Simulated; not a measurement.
# H_O (−1) in a 81-atom cell of Li2O (Fm-3m), part 2 of 2

Wanted: the geometry of H_O at charge −1 in Li2O (Fm-3m), and the states that it brings. We take a cell of 81 host atoms with 1 O taken out and 1 H put in.

Plane-wave PAW DFT, PBEsol and r2SCAN; relaxation and single points of a defect supercell at fixed charge in a uniform background.

So far. Step 3 (Single point on the relaxed structure): Under PBEsol at the first k-point of a 2×2×2 shifted mesh, the highest filled state is spread over 15 of 81 atoms, and the lowest empty one, 2.29 eV above it, is spread over 71 of 81 atoms.

## Step 3: Single point on the relaxed structure (continued)

Electrostatic potential energy in the ac plane at fractional y = 0.333, through the centre, with atoms of O within 0.45 Å of it. With pseudopotentials it is smooth inside the atoms' cores, unlike the true potential.

Ten even steps from '_' (-34 eV) to '@' (8 eV), each cell a mean:
```
____**@@@@@@@@##::__::%%@@%%%%@@@@==____++@@@@@@@@%%::
++==##@@%%%%%%@@%%****@@@@%%####@@@@##**%%@@%%%%%%@@%%
@@@@@@@@@@####%%@@@@@@@@@@%%##**##@@@@@@@@@@@@####%%@@
@@%%%%@@@@%%%%%%%%@@%%%%%%@@%%%%%%%%@@%%%%@@@@%%%%%%%%
@@%%####%%@@@@@@@@@@%%####%%@@@@@@@@@@%%####%%@@@@@@@@
@@@@##**##@@@@%%%%@@@@%%##%%@@@@@@@@@@@@%%##%%@@@@%%%%
--##@@%%%%@@@@==::==%%@@%%%%@@@@@@@@@@@@@@%%%%@@@@++::
__::%%@@@@@@@@--____--@@@@@@@@@@@@@@@@@@@@@@@@@@@@++__
____**@@@@@@@@##::__..##@@@@@@@@@@@@@@@@@@@@@@@@@@%%--
++==##@@%%%%%%@@%%++==%%@@%%%%%%@@@@@@@@@@@@@@%%%%@@%%
@@@@@@@@@@####%%@@@@@@@@@@%%####%%@@@@@@@@@@@@%%##%%@@
@@%%%%@@@@%%%%%%%%@@%%%%%%@@%%%%%%@@@@@@@@@@@@@@%%%%%%
@@%%####%%@@@@@@@@@@%%####%%@@@@@@@@@@%%%%%%%%@@@@@@@@
@@@@####%%@@@@%%%%@@@@####%%@@@@%%%%@@@@%%##%%@@@@%%%%
==%%@@%%%%@@@@==::--%%@@%%%%@@@@==::==%%@@%%%%@@@@++::
__::%%@@@@@@@@==____::%%@@@@@@@@==____--%%@@%%@@@@==__
____**@@@@%%@@%%::____**@@@@%%@@%%::__..**@@@@%%@@%%::
++==##@@%%%%%%@@%%++==%%@@%%%%%%@@%%++==##@@%%%%%%@@%%
@@@@@@@@@@####%%@@@@@@@@@@@@####%%@@@@@@@@@@%%####%%@@
@@%%%%@@@@%%%%%%@@@@@@@@@@@@%%%%%%@@@@@@%%@@@@%%%%%%%%
@@%%####%%@@@@@@@@@@%%##%%%%@@@@@@@@@@%%####%%@@@@@@@@
@@@@##**%%@@@@##%%@@@@####%%@@@@%%##%%@@##**%%@@@@%%%%
--%%@@%%%%@@##::..==%%@@%%%%@@@@++..::**@@%%%%@@@@==..
__::%%@@@@@@%%::____==@@@@%%@@@@**____..##@@@@@@@@==__
```
Columns run along a (9.7 Å; values clipped at the 3rd and 97th percentile), rows up along c (9.7 Å). Atoms in or near the plane, at fractional coordinates: O at (0.00, 0.00), O at (0.00, 0.33), O at (0.00, 0.66), O at (0.32, 0.01), O at (0.34, 0.33), O at (0.33, 0.66), O at (0.68, 0.01), O at (0.67, 0.33).

## Step 4: Single point on the relaxed structure, r2SCAN

r2SCAN on the same structure is run to see how far the result rests on the functional, though not on the errors that semilocal functionals share; the sampling changes too, to one point at (¼, ¼, ¼), so differences hold both changes. This run also reports how far each state near the gap is spread.

The sampling is now one point at (¼, ¼, ¼).

The input, qm1.r2scan/input.yaml:

```yaml
crystal:
  checkpoint: "../qm1.relax.run"
  host: checkpoint
total_charge: -1
basis:
  ecutwfc: 500
  xc_grid: 2
hamiltonian:
  xc: r2scan
  pseudopotentials: { kind: paw, paw: { folder: soft_1 } }
kpoints:
  mp_grid: { grid: [1, 1, 1], shift: [0.25, 0.25, 0.25] }
scf:
  occupations: { method: fermi_dirac, width: 0.01 }
  max_iter: 80
output:
  forces: true
  eigenvalues: true
  charged_corrections:
    epsilon: 2.94
    static_epsilon: 7.44
    defect_position: [0.666667, 0.333333, 0.666667]
  eigenstates: { localisation: true }
  populations: true
  band_densities: [{ bands: [v1, v1] }, { bands: [c1, c1] }]
  write_density: true
  write_potential: true
  volumetric_format: npy
checkpoint:
  write: "../qm1.r2scan.run"
  compress: false
  write_wavefunctions: false
  write_every: 100000
```

The run is started by

```console
$ dft run input.yaml --threads 4 --pin off --max-ram 7536MiB --backend cpu --events-out ev --progress --plain --runs-dir out
```

It took 27 s on 4 threads of Arm Neoverse V1, shared host; peak memory 1.5 GiB; 1.8 min of CPU time.

Under r2SCAN at one point at (¼, ¼, ¼) the largest force component on this structure is 0.06 eV/Å.

Under r2SCAN at one point at (¼, ¼, ¼), the highest filled state is spread over 13 of 81 atoms, and the lowest empty one, 2.81 eV above it, is spread over 59 of 81 atoms.

Smooth density of the highest filled band in the ac plane at fractional y = 0.333, through the centre, with atoms of O within 0.45 Å of it.

Values in Å⁻³, 13 rows by 16 columns, each cell a mean:
```
0.00 0.00 0.00 0.00 0.00 0.00 0.00 0.00 0.00 0.00 0.00 0.00 0.00 0.00 0.00 0.00
0.00 0.00 0.00 0.00 0.00 0.00 0.00 0.00 0.00 0.00 0.00 0.00 0.00 0.00 0.00 0.00
0.00 0.00 0.00 0.00 0.00 0.00 0.00 0.01 0.03 0.03 0.03 0.02 0.01 0.00 0.00 0.00
0.00 0.00 0.00 0.00 0.00 0.02 0.00 0.02 0.05 0.08 0.08 0.07 0.05 0.01 0.00 0.01
0.02 0.01 0.00 0.00 0.01 0.03 0.02 0.01 0.04 0.09 0.11 0.11 0.09 0.04 0.01 0.02
0.00 0.00 0.00 0.00 0.00 0.00 0.00 0.00 0.01 0.04 0.09 0.10 0.09 0.05 0.01 0.00
0.00 0.00 0.00 0.00 0.00 0.00 0.00 0.00 0.00 0.00 0.02 0.05 0.05 0.03 0.01 0.00
0.00 0.00 0.00 0.00 0.00 0.00 0.00 0.00 0.00 0.00 0.01 0.00 0.01 0.00 0.00 0.01
0.02 0.00 0.00 0.00 0.00 0.00 0.00 0.00 0.00 0.00 0.03 0.02 0.00 0.00 0.00 0.02
0.01 0.01 0.00 0.00 0.00 0.00 0.00 0.00 0.00 0.00 0.01 0.01 0.00 0.00 0.00 0.00
0.00 0.00 0.00 0.00 0.00 0.00 0.00 0.00 0.00 0.00 0.00 0.00 0.00 0.00 0.00 0.00
0.00 0.00 0.00 0.00 0.00 0.00 0.00 0.00 0.00 0.00 0.00 0.00 0.00 0.00 0.00 0.00
0.00 0.00 0.00 0.00 0.00 0.02 0.00 0.00 0.00 0.00 0.02 0.00 0.00 0.00 0.00 0.00
```
Columns run along a (9.7 Å), rows up along c (9.7 Å). Atoms in or near the plane, at fractional coordinates: O at (0.00, 0.00), O at (0.00, 0.33), O at (0.00, 0.66), O at (0.32, 0.01), O at (0.34, 0.33), O at (0.33, 0.66), O at (0.68, 0.01), O at (0.67, 0.33).

From the caveats of place-levels on the PBEsol run of this state at a 2×2×2 shifted mesh, each cut to its opening words:

- charge −1: its alignment with the host at atomic sites is doubtful: the mean over the far sites moves by +0.1278 eV from their farther parts to their nearer, more than [...]
- charge −1: the far atoms show a dipole or second moment of the defect's charge, for which the correction takes or leaves out 0.185 eV: further moments aren't read, and [...]

## Step 5: Results

| Quantity | Value |
| --- | --- |
| charge | −1 |
| total moment | none, the run has no spin polarisation |
| energy gained in the first finished relaxation of this state as set up | 2.86 eV, from the randomly displaced start |
| largest displacement from the ideal sites (PBEsol) | 2.14 Å |
| neighbours of H72 (PBEsol) | Li 1.85, Li 1.85, Li 1.85, Li 1.86, Li 1.98, Li 1.98, Li 1.98, Li 1.99 Å |
| correction by place-levels, image charge and alignment (PBEsol) | 0.32 eV |
| move of H72 off its site | 2.14 Å |
| highest filled state at the first k-point (PBEsol, 2×2×2 shifted mesh) | spread over 15 of 81 atoms |
| lowest empty state at the first k-point (PBEsol, 2×2×2 shifted mesh) | 2.29 eV above it, spread over 71 of 81 atoms |
| highest filled state at the first k-point (r2SCAN, one point at (¼, ¼, ¼)) | spread over 13 of 81 atoms |
| lowest empty state at the first k-point (r2SCAN, one point at (¼, ¼, ¼)) | 2.81 eV above it, spread over 59 of 81 atoms |

At charge −1 the cell relaxes by 2.86 eV from its start (a figure that depends in part on that start) in its first finished relaxation; after the last one (PBEsol) atoms stand up to 2.14 Å from the ideal sites; at the first k-point (PBEsol, 2×2×2 shifted mesh) the highest filled state is spread over 15 of 81 atoms and the lowest empty one lies 2.29 eV above it. place-levels (PBEsol) holds charge −1 at 0 μB, and puts (0/−1) at 3.64 eV (no change of the lowest state) above the valence top, with a gap of 4.88 eV. The energy fell by 2.860 eV from the randomly displaced start; against the sites as typed, H72 ends farthest off, by 2.14 Å, once the mean shift is taken out. H72 ends 2.14 Å from where it was put, so the defect's name tells the start alone. Against a neutral run at the same places, place-levels reads the difference in charge as narrow (1.00 Å where it is widest against the cell, wide from 1.37 Å); the carrier so read can be that of either run. Keep in mind (PBEsol results): PBEsol makes the gap too small and tends to spread out bound carriers.

[Logs are printed without paths, hosts, clocks, repeated set-up lines and the standing remarks that a program may print on its own settings, such as how far it seeks lower states.]

[Hosts, paths, dates, database ids (printed as entryN), source tags and the programs' standing remarks are cut or masked in the printed files.]

[A defect's name tells the site on which it was built; relaxed atoms can leave that site.]

[For some hosts the program warned that the k-mesh of the response run may be too coarse for force constants and the static dielectric constant; such warnings are not shown here.]
